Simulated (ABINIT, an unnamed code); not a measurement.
# In2S3 (R-3c): Bethe-Salpeter spectra with ABINIT, part 3 of 3

Aim: the absorption spectrum of In2S3 (R-3c) with electron-hole interaction, and what each part of the kernel does.

ABINIT 10.8.3 and the unnamed code; PBEsol and many-body steps on it, plane waves. Known limits of the many-body steps: not at the basis limit; exchange with frozen shells missing; mesh may overstate the screening; no spin-orbit coupling; coarse k mesh; bindings not settled in the k mesh.

So far. Step 7 (Beyond Tamm-Dancoff): The lowest state lies at 1.140 eV, 0.046 eV under the direct gap. Step 8 (Dielectric constant by perturbation theory): The field response gives a mean ε∞ of 9.58, which the model screening below takes as its input.

## Step 10: First band above the last

Level of this step: Bethe-Salpeter equation on PBEsol with a scissors shift, plane waves, norm-conserving pseudopotentials (ABINIT).

Contents of run.abi:

```
acell 3*1.0 Angstrom
rprim 
  3.280500000020 1.893997558088 5.856666666700
  -3.280500000020 1.893997558088 5.856666666700
  0.000000000000 -3.787995116177 5.856666666700
ntypat 2
znucl 49 16
natom 10
typat 1 1 1 1 2 2 2 2 2 2
xred 
  0.355000000000 0.355000000000 0.355000000000
  0.145000000000 0.145000000000 0.145000000000
  0.645000000000 0.645000000000 0.645000000000
  0.855000000000 0.855000000000 0.855000000000
  0.560000000000 0.940000000000 0.250000000000
  0.250000000000 0.560000000000 0.940000000000
  0.940000000000 0.250000000000 0.560000000000
  0.440000000000 0.060000000000 0.750000000000
  0.750000000000 0.440000000000 0.060000000000
  0.060000000000 0.750000000000 0.440000000000
pp_dirpath "pseudos"
pseudos "In.upf, S.upf"
ecut 31
ngkpt 2 2 2
nshiftk 1
shiftk 0 0 0
kptopt 1
chksymbreak 0
istwfk *1
occopt 1
irdwfk 1
optdriver 99
bs_calctype 1
mbpt_sciss 0.500 eV
bs_loband 47
nband 46
bs_exchange_term 1
bs_coulomb_term 11
bs_coupling 0
bs_algorithm 1
bs_freq_mesh 0 4 0.05 eV
zcut 0.15 eV
ecuteps 4
ecutwfn 15.5
inclvkb 2
irdscr 1
indata_prefix "in"
outdata_prefix "out"
tmpdata_prefix "tmp"
```

Launch:

```
$ OMP_NUM_THREADS=1 mpirun -n 4 abinit run.abi > log
```

Numbers of over 12 decimals in the logs are rounded to 6 here.

Log:

```text
.Version 10.8.3 of ABINIT. v10.8.2 released Aug 2026.

 Symmetries : space group R-3 c (#167); Bravais hR (rhombohedral)
================================================================================
 Values of the parameters that define the memory need of the present run
     intxc =       0    ionmov =       0      iscf =       7    lmnmax =       6
     lnmax =       6     mgfft =      48  mpssoang =       3    mqgrid =    3001
     natom =      10  nloc_mem =       1    nspden =       1   nspinor =       1
    nsppol =       1      nsym =      12    n1xccc =    2501    ntypat =       2
    occopt =       1   xclevel =       2
-    mband =          46        mffmem =           1         mkmem =           1
       mpw =        4320          nfft =      110592          nkpt =           4
================================================================================
  Rough estimation (10% accuracy) of disk space for files :
================================================================================

--------------------------------------------------------------------------------
------------- Echo of variables that govern the present computation ------------
--------------------------------------------------------------------------------
 -outvars: echo values of preprocessed input variables --------
            acell      1.8897261259E+00  1.8897261259E+00  1.8897261259E+00 Bohr

     bs_algorithm           1
     bs_freq_mesh      0.00000000E+00  1.46997289E-01  1.83746611E-03 Hartree
        bs_loband          47
      chksymbreak           0
             ecut      1.55000000E+01 Hartree
          ecuteps      4.00000000E+00 Hartree
          ecutwfn      1.55000000E+01 Hartree
-          fftalg         312
           irdscr           1
[...]
Together with 12 symmetry operations and time-reversal symmetry
 yields     8 points in the full Brillouin Zone.

 vcoul_init : cutoff-mode = AUXILIARY_FUNCTION
 q-points for optical limit:   1
     1)      0.000010    0.000020    0.000030
 setmesh: FFT mesh size selected  =    36x   36x   36
          total number of points  =        46656

 ==== Fundamental parameters for the solution of the Bethe-Salpeter equation: ====
 Algorithm: Direct diagonalization.
 Dimension of the v, W matrices,  npweps  = 549
 Cutoff for the wavefunctions,    npwwfn  = 4249
 Number of k-points in the IBZ,   nkibz   = 4
 Highest empty band included,     nband   = 46
 === Spin UP ===
 Number of resonant transitions          0
 Lowest occupied state                   47
 Highest occupied state                  44
 Lowest unoccupied state                 45
 Highest unoccupied state                46
 Minimum frequency [eV]           Emin    =   0.00
 Maximum frequency [eV]           Emax    =   4.00
 Frequency step [eV]              dE      =   0.05
 Lorentzian broadening [eV]       eta     =   0.15
 RPA L0 with KS energies and KS wavefunctions
 Scissors operator energy [eV] =          0.50
 Local fields effects (v term) included
 Excitonic effects (W term) included
 Full W_GG' included
 W is read from an external SCR file
 Resonant-only calculation (Hermitian case)

 Calculating epsilon_Macro(q-->0,w), along the following directions:
 q = (  1.626000  0.000000  0.000000) [r.l.u.]
 q = (  0.000000  1.626000  0.000000) [r.l.u.]
 q = (  0.000000  0.000000  1.626000) [r.l.u.]
 q = (  0.986641 -0.986641 -0.000000) [r.l.u.]
 q = (  0.569637  0.569637 -1.139275) [r.l.u.]
 q = (  1.761447  1.761447  1.761447) [r.l.u.]
 Number of electrons calculated from density =   87.6954; Expected =   88.0000
 average of density, n =  0.059519
 r_s =    1.5889
 omega_plasma =   23.5334 [eV]

. Writing resonant excitonic Hamiltonian on file out_BSR; file size=   0.00 [Gb].

--- !ERROR
message: |
    Wrong number of transitions: my_hsize= 0

--- !ERROR
message: |
    Wrong number of transitions: my_hsize= 0

--- from the log ---
Wrong number of transitions: my_hsize= 0
```

Hardware: 4 MPI ranks of Arm Neoverse V1, shared host.

The run stopped with an error.

The program's words: Wrong number of transitions: my_hsize= 0

The fault put into this input: a window without a filled band.

## Step 11: The runs together

```csv
run,mesh,transitions,broadening (eV),direct gap (eV),lowest state (eV),binding (eV),mesh cell's term (eV),tallest peak (eV),height
excitons,2×2×2,1088,0.15,1.186,1.141,0.045,0.082,1.20,66.0
triplet (no exchange term),2×2×2,448,0.15,1.186,1.106,0.080,0.082,-,-
beyond Tamm-Dancoff,2×2×2,448,0.15,1.186,1.140,0.046,0.082,1.20,63.4
model screening,2×2×2,1088,0.15,1.186,-,-,0.355,0.95,64.7
```

## Step 12: What came out

| Property | Result |
| --- | --- |
| excitons | lowest state 1.141 eV (not settled in the k mesh) |
| triplet (no exchange term) | lowest state 1.106 eV (not settled in the k mesh) |
| beyond Tamm-Dancoff | lowest state 1.140 eV (not settled in the k mesh) |
| model screening | tallest peak 0.9 eV |

What this shows: On the 2×2×2 mesh the lowest exciton lies at 1.141 eV, 0.045 eV below the direct gap; one cell of the mesh carries a screened Coulomb term of 0.08 eV by a cubic estimate, rough for this lattice, so this binding is not shown settled. Triplet (no exchange term), against «excitons (2×2×2)»: the lowest state moves by −0.035 eV (keys changed: bs_loband, nband, bs_exchange_term and bs_freq_mesh). Triplets are dark. Beyond Tamm-Dancoff, against «excitons (2×2×2)»: the lowest state stays within 0.01 eV (keys changed: bs_loband, nband, bs_coupling and bs_freq_mesh). Model screening, against «excitons (2×2×2)»: the tallest peak goes from 1.20 eV to 0.95 eV (keys changed: bs_coulomb_term, bs_algorithm, irdscr, mdf_epsinf, irdden, bs_haydock_niter and bs_haydock_tol). For «beyond Tamm-Dancoff» the program prints the energy to 0.01 eV alone, so further digits and smaller shifts mean nothing. Lines within a few meV of each other can be one level split by numerical noise, or distinct levels. Screening is static and electronic alone, and only transitions inside the band window count. The 2×2×2 mesh is coarse for this cell, which bears on the long-range parts of exchange and screening. The norm-conserving file of at least one element keeps a d shell over frozen s and p shells of the same row. Exchange with those shells is missing from the self-energy, an error of 0.3 to 0.9 eV in cases checked, whose sign depends on which edge lies on those atoms. The many-body steps are scalar-relativistic: spin-orbit coupling is not in them.

[Paths, hosts, dates, memory and timing lines, banners, echoed tables and standing remarks are left out of the program output.]

[Logs are printed without paths, hosts, clocks, repeated set-up lines and the standing remarks that a program may print on its own settings, such as how far it seeks lower states.]

[Runs of the session that timed out or met a known fault of the program may be left out.]

[Hosts, paths, dates, database ids (printed as entryN), source tags and the programs' standing remarks are cut or masked in the printed files.]

[G0W0 gaps are taken among the corrected bands and points alone; a level outside them can change the order at an edge.]

[Where the unnamed code stands beside ABINIT at settings called matched, ABINIT's density can come from a denser mesh and the files from another edition; pairs whose starting gaps differed by over 0.03 eV were left out, so agreement reads better than it is.]
